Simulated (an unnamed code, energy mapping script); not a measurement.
# Spin model of Ba3Cr2O8 from collinear orders, part 2 of 2

How strongly do the moments of Ba3Cr2O8 couple under PBEsol? The plan is to run several orders and fit a Heisenberg model.

PBEsol; plane waves, collinear spin, no spin–orbit coupling.

So far. Step 6 (Order 5: compensated +−+−, cell B of 26 atoms): The run ends antiferromagnetic, 18.39 meV a magnetic atom above the parallel order of its cell (energies taken at zero occupation width, not the printed F).

In doubt: warnings of the run leave room for a lower electronic state (steps 8, 9, 10), so energies may not be the lowest and differences between runs may mislead.

## (7) Parallel start in cell C (26 atoms)

A new cell needs its own zero of energy.

This run holds the same structure in another cell (c 9.738 → 9.951 Å, α 112.1 → 102.2°, γ 90.0 → 111.4°).

File input.yaml:

```yaml
crystal:
  lattice:
    - [5.745, 0.0, 0.0]
    - [-2.8725, -1.658438648, -7.129433333]
    - [0.0, 9.950631888, 0.0]
  atoms:
    - { symbol: Ba, position: [0.0, 0.0, 0.0] }
    - { symbol: Ba, position: [0.5, 0.0, 0.5] }
    - { symbol: Ba, position: [0.691114, 0.382228, 0.897038] }
    - { symbol: Ba, position: [0.191114, 0.382228, 0.397038] }
    - { symbol: Ba, position: [0.808886, 0.617772, 0.602962] }
    - { symbol: Ba, position: [0.308886, 0.617772, 0.102962] }
    - { symbol: Cr, position: [0.389437, 0.778874, 0.796479], spin: 3.0 }
    - { symbol: Cr, position: [0.889437, 0.778874, 0.296479], spin: 3.0 }
    - { symbol: Cr, position: [0.110563, 0.221126, 0.703521], spin: 3.0 }
    - { symbol: Cr, position: [0.610563, 0.221126, 0.203521], spin: 3.0 }
    - { symbol: O, position: [0.394415, 0.30387, 0.636485] }
    - { symbol: O, position: [0.894415, 0.30387, 0.136485] }
    - { symbol: O, position: [0.151935, 0.30387, 0.878965] }
    - { symbol: O, position: [0.651935, 0.30387, 0.378965] }
    - { symbol: O, position: [0.909455, 0.30387, 0.636485] }
    - { symbol: O, position: [0.409455, 0.30387, 0.136485] }
    - { symbol: O, position: [0.105585, 0.69613, 0.863515] }
    - { symbol: O, position: [0.605585, 0.69613, 0.363515] }
    - { symbol: O, position: [0.590545, 0.69613, 0.863515] }
    - { symbol: O, position: [0.090545, 0.69613, 0.363515] }
    - { symbol: O, position: [0.348065, 0.69613, 0.621035] }
    - { symbol: O, position: [0.848065, 0.69613, 0.121035] }
    - { symbol: O, position: [0.50692, 0.01384, 0.83564] }
    - { symbol: O, position: [0.00692, 0.01384, 0.33564] }
    - { symbol: O, position: [0.99308, 0.98616, 0.66436] }
    - { symbol: O, position: [0.49308, 0.98616, 0.16436] }
magnetization:
  spin_polarized: true
kpoints:
  mp_grid: { grid: [5, 5, 3] }
hamiltonian:
  xc: pbesol
scf:
  occupations: { method: fermi_dirac, width: 0.05 }
output:
  eigenvalues: true
```

Started as:

```sh
$ dft run input.yaml --threads 8 --pin off --max-ram 61440MiB --backend cuda --events-out ev --progress --plain --runs-dir out --max-vram 78GiB
```

Numbers of over 12 decimals in the logs are rounded to 6 here.

The program printed:

```text
[...]
Crystal: 26 atoms, lattice volume = 407.564 Å³
Basis set: ecut = 420 eV, 7917 PW (Γ)
Bands: 138, of which v1, the nominal top of the filled ones, is band 106 counted from 1 (105 counted from 0)
Symmetry: 8 space group operations
[...]
k-points: 24 of 75
[...]
Starting moments: Σ|m| = 12 μB on 4 of 26 sites
[...]
SCF iter   1: F=—  HF=-57591.498538 eV  |F-HF|=—  |Δ(HF+E_count)|=         —  Δρ=9.66e-2 (↑9.66e-2 ↓2.73e-2)  dr2=6.11e1  dr2_m=9.98e0  M=3.969 μB ∫|m|=5.286 μB  β_m=0.30  ethr=3.10e-3  ⟨swp⟩=8.8  Hψ=32180  notcnv=0  defer=5
[...]
SCF iter   6: F=—  HF=-57571.886413 eV  |F-HF|=—  |Δ(HF+E_count)|=   4.93e-2  Δρ=2.22e-3 (↑2.06e-3 ↓2.22e-3)  dr2=1.05e-1  dr2_m=1.46e-4  M=4.000 μB ∫|m|=4.350 μB  β_m=0.80  ethr=8.41e-5  ⟨swp⟩=3.2  Hψ=12844  notcnv=0  defer=809
[...]
SCF 1 converged in 17 iterations: F = -57571.895662 eV  dr2 = 3.71e-8
[...]
SCF converged after 17 iterations
[...]
```

Elapsed: 5.3 s, on 1 × NVIDIA GB200 with 8 threads of Arm Neoverse V2, shared host; peak memory 1.3 GiB.

The run ends ferromagnetic. For each magnetic atom its energy differs from the parallel run of the first cell by 0.13 meV, an error that one common reference would have brought in.

## (8) Order 7: compensated +−+−, cell C of 26 atoms

This order reverses 0 of the 1 neighbours at 3.98 Å, 1 of the 3 neighbours at 4.58 Å and 4 of the 6 neighbours at 5.75 Å, counted for an average magnetic atom.

input.yaml: that of step 7 with these lines changed.

```diff
@@ -13,5 +13,5 @@
     - { symbol: Cr, position: [0.389437, 0.778874, 0.796479], spin: 3.0 }
-    - { symbol: Cr, position: [0.889437, 0.778874, 0.296479], spin: 3.0 }
+    - { symbol: Cr, position: [0.889437, 0.778874, 0.296479], spin: -3.0 }
     - { symbol: Cr, position: [0.110563, 0.221126, 0.703521], spin: 3.0 }
-    - { symbol: Cr, position: [0.610563, 0.221126, 0.203521], spin: 3.0 }
+    - { symbol: Cr, position: [0.610563, 0.221126, 0.203521], spin: -3.0 }
     - { symbol: O, position: [0.394415, 0.30387, 0.636485] }
```

The program printed:

```text
[...]
Crystal: 26 atoms, lattice volume = 407.564 Å³
Basis set: ecut = 420 eV, 7917 PW (Γ)
Bands: 138, of which v1, the nominal top of the filled ones, is band 106 counted from 1 (105 counted from 0)
Symmetry: 4 space group operations
[...]
k-points: 24 of 75
[...]
Starting moments: Σ|m| = 12 μB on 4 of 26 sites
[...]
SCF iter   1: F=—  HF=-57591.292490 eV  |F-HF|=—  |Δ(HF+E_count)|=         —  Δρ=7.17e-2 (↑7.17e-2 ↓7.17e-2)  dr2=6.21e1  dr2_m=1.02e1  M=0.000 μB ∫|m|=4.818 μB  β_m=0.30  ethr=3.10e-3  ⟨swp⟩=7.2  Hψ=30349  notcnv=0  defer=176
[...]
SCF iter   4: F=—  HF=-57571.840196 eV  |F-HF|=—  |Δ(HF+E_count)|=   5.66e-1  Δρ=5.90e-3 (↑5.82e-3 ↓5.90e-3)  dr2=9.66e-1  dr2_m=4.28e-3  M=-0.007 μB ∫|m|=4.189 μB  β_m=0.74  ethr=1.69e-3  ⟨swp⟩=5.6  Hψ=12327  notcnv=0  defer=800
[...]
SCF 1 converged in 22 iterations: F = -57571.837228 eV  dr2 = 2.39e-10
[...]
SCF converged after 22 iterations
[...]
```

It took 5.9 s on 1 × NVIDIA GB200 with 8 threads; peak memory 1.3 GiB; 29 s of CPU time.

The run ends antiferromagnetic, 17.48 meV a magnetic atom above the parallel order of its cell (energies taken at zero occupation width, not the printed F).

## (9) Compensated +−−+ start in cell C (26 atoms)

This order reverses 1 of the 1 neighbours at 3.98 Å, 2 of the 3 neighbours at 4.58 Å and 4 of the 6 neighbours at 5.75 Å, counted for an average magnetic atom.

input.yaml: that of step 8 with these lines changed.

```diff
@@ -14,4 +14,4 @@
     - { symbol: Cr, position: [0.889437, 0.778874, 0.296479], spin: -3.0 }
-    - { symbol: Cr, position: [0.110563, 0.221126, 0.703521], spin: 3.0 }
-    - { symbol: Cr, position: [0.610563, 0.221126, 0.203521], spin: -3.0 }
+    - { symbol: Cr, position: [0.110563, 0.221126, 0.703521], spin: -3.0 }
+    - { symbol: Cr, position: [0.610563, 0.221126, 0.203521], spin: 3.0 }
     - { symbol: O, position: [0.394415, 0.30387, 0.636485] }
```

The program printed:

```text
[...]
Crystal: 26 atoms, lattice volume = 407.564 Å³
Basis set: ecut = 420 eV, 7917 PW (Γ)
Bands: 138, of which v1, the nominal top of the filled ones, is band 106 counted from 1 (105 counted from 0)
Symmetry: 4 space group operations
[...]
k-points: 24 of 75
[...]
Starting moments: Σ|m| = 12 μB on 4 of 26 sites
[...]
SCF iter   1: F=—  HF=-57591.244333 eV  |F-HF|=—  |Δ(HF+E_count)|=         —  Δρ=7.17e-2 (↑7.17e-2 ↓7.17e-2)  dr2=6.19e1  dr2_m=1.02e1  M=-0.000 μB ∫|m|=4.736 μB  β_m=0.30  ethr=3.10e-3  ⟨swp⟩=7.1  Hψ=29999  notcnv=0  defer=233
[...]
SCF iter   4: F=—  HF=-57571.811537 eV  |F-HF|=—  |Δ(HF+E_count)|=   5.67e-1  Δρ=5.93e-3 (↑5.93e-3 ↓5.83e-3)  dr2=9.81e-1  dr2_m=4.09e-3  M=0.006 μB ∫|m|=4.141 μB  β_m=0.73  ethr=1.68e-3  ⟨swp⟩=5.5  Hψ=12493  notcnv=0  defer=842
[...]
SCF 1 converged in 19 iterations: F = -57571.808298 eV  dr2 = 1.79e-8
[...]
SCF converged after 19 iterations
[...]
```

Wall time 5.3 s (1 × NVIDIA GB200 with 8 threads); peak memory 1.3 GiB; 28 s of CPU time.

The run ends antiferromagnetic, 27.42 meV a magnetic atom above the parallel order of its cell (energies taken at zero occupation width, not the printed F).

## (10) Run 9 (uncompensated +++−; cell C, 26 atoms)

This order reverses 0.5 of the 1 neighbours at 3.98 Å, 1.5 of the 3 neighbours at 4.58 Å and 2 of the 6 neighbours at 5.75 Å, counted for an average magnetic atom.

input.yaml: that of step 9 with these lines changed.

```diff
@@ -13,5 +13,5 @@
     - { symbol: Cr, position: [0.389437, 0.778874, 0.796479], spin: 3.0 }
-    - { symbol: Cr, position: [0.889437, 0.778874, 0.296479], spin: -3.0 }
-    - { symbol: Cr, position: [0.110563, 0.221126, 0.703521], spin: -3.0 }
-    - { symbol: Cr, position: [0.610563, 0.221126, 0.203521], spin: 3.0 }
+    - { symbol: Cr, position: [0.889437, 0.778874, 0.296479], spin: 3.0 }
+    - { symbol: Cr, position: [0.110563, 0.221126, 0.703521], spin: 3.0 }
+    - { symbol: Cr, position: [0.610563, 0.221126, 0.203521], spin: -3.0 }
     - { symbol: O, position: [0.394415, 0.30387, 0.636485] }
```

The program printed:

```text
[...]
Crystal: 26 atoms, lattice volume = 407.564 Å³
Basis set: ecut = 420 eV, 7917 PW (Γ)
Bands: 138, of which v1, the nominal top of the filled ones, is band 106 counted from 1 (105 counted from 0)
Symmetry: 2 space group operations
[...]
k-points: 24 of 75 (time reversal used)
[...]
Starting moments: Σ|m| = 12 μB on 4 of 26 sites
[...]
SCF iter   1: F=—  HF=-57591.355709 eV  |F-HF|=—  |Δ(HF+E_count)|=         —  Δρ=8.60e-2 (↑8.60e-2 ↓5.29e-2)  dr2=6.15e1  dr2_m=1.01e1  M=1.755 μB ∫|m|=4.929 μB  β_m=0.30  ethr=3.10e-3  ⟨swp⟩=7.9  Hψ=31109  notcnv=0  defer=36
[...]
SCF iter   6: F=—  HF=-57571.878644 eV  |F-HF|=—  |Δ(HF+E_count)|=   4.28e-2  Δρ=2.70e-3 (↑2.70e-3 ↓2.30e-3)  dr2=1.57e-1  dr2_m=3.19e-3  M=1.985 μB ∫|m|=4.217 μB  β_m=0.61  ethr=4.06e-4  ⟨swp⟩=5.9  Hψ=14213  notcnv=0  defer=856
[...]
SCF 1 converged in 24 iterations: F = -57571.845910 eV  dr2 = 1.32e-8
[...]
SCF converged after 24 iterations
[...]
```

Run time: 9.3 s. Hardware: 1 × NVIDIA GB200 with 8 threads; peak memory 1.3 GiB; 57 s of CPU time.

The run ends ferrimagnetic, 15.18 meV a magnetic atom above the parallel order of its cell (energies taken at zero occupation width, not the printed F).

## (11) The fit

Each energy difference is a sum of couplings weighted by the pairs that the order reverses. A few near shells are fitted to the differences by least squares. Energies are those extrapolated to zero occupation width, not the free energies F.

The orders that converged (zero: parallel moments in the same cell):

```csv
order,atoms,energy (meV a magnetic atom),moments (μB),moments kept as typed,"opposed neighbours at 3.98, 4.58, 5.75 Å"
parallel in cell A,13,0.00,0.70,yes,"0, 0, 0"
compensated +− in cell A,13,13.02,0.68,yes,"1, 3, 0"
parallel in cell B,26,0.00,0.70,yes,"0, 0, 0"
compensated +−−+ in cell B,26,27.49,0.67,yes,"1, 1, 4"
compensated +−+− in cell B,26,18.39,0.68,yes,"0, 2, 4"
parallel in cell C,26,0.00,0.70,yes,"0, 0, 0"
compensated +−+− in cell C,26,17.48,0.68,yes,"0, 1, 4"
compensated +−−+ in cell C,26,27.42,0.68,yes,"1, 2, 4"
uncompensated +++− in cell C,26,15.18,0.67 to 0.69,yes,"0.5, 1.5, 2"
```

Fitted to E = −Σ J e·e over ordered pairs of unit vectors (J > 0 favours parallel moments):

```csv
pair,distance (Å),neighbours,J (meV)
Cr–Cr,3.98,1,5.06
Cr–Cr,4.58,3,0.209
Cr–Cr,5.75,6,2.02
Cr–Cr,6.99,6,0.148
```

These orders cannot tell some unfitted shells from fitted ones: the value at 3.98 Å holds J(3.98) + 3 J(7.34), the value at 4.58 Å holds J(4.58) − 3 J(7.34) + 2 J(9.32) and the value at 6.99 Å holds J(6.99) + 1.5 J(7.34); other unfitted shells add to the values wholly or in part. No temperature is drawn.

Adding the shell at 7.86 Å gives 5.1, 0.21, 2.0, 0.15 and 0.085 meV.

## (12) Outcome

| Quantity | Value |
| --- | --- |
| lowest order tried | parallel |
| largest fitted value (a combination of shells), Cr–Cr at 3.98 Å | 5.06 meV |

What this shows: Of the orders tried, Ba3Cr2O8 prefers parallel moments under PBEsol. The largest fitted value is 5.1 meV, at 3.98 Å. It is a combination of shells that these orders cannot split, so neither its size nor its sign can be laid on that pair alone. The orders also reverse pairs at 7.34 and 7.86 Å, which are not fitted, so the fitted values hold their part too. With 6 differences for 4 couplings the fit misses by 0.52 meV at most, a small part of the spread. In the fitted orders moments change by up to 4.1 % against the parallel run of the same cell, so their size stays put. Every order is gapless on its mesh at this level. In a metal exchange reaches farther, and a short model of fixed moments is less apt; where the compound is in fact an insulator, these couplings come from a wrongly metallic state. With a near shell that the orders cannot separate, no temperature is given.

[Logs and program files are shortened in this print: banners, set-up blocks, solver, clock and traceback lines can be left out without a mark of their own.]

[Logs are printed without paths, hosts, clocks, repeated set-up lines and the standing remarks that a program may print on its own settings, such as how far it seeks lower states.]

[Hosts, paths, dates, database ids (printed as entryN), source tags and the programs' standing remarks are cut or masked in the printed files.]

[Where a cell is said to come from a database of computed structures, the database is the Materials Project.]
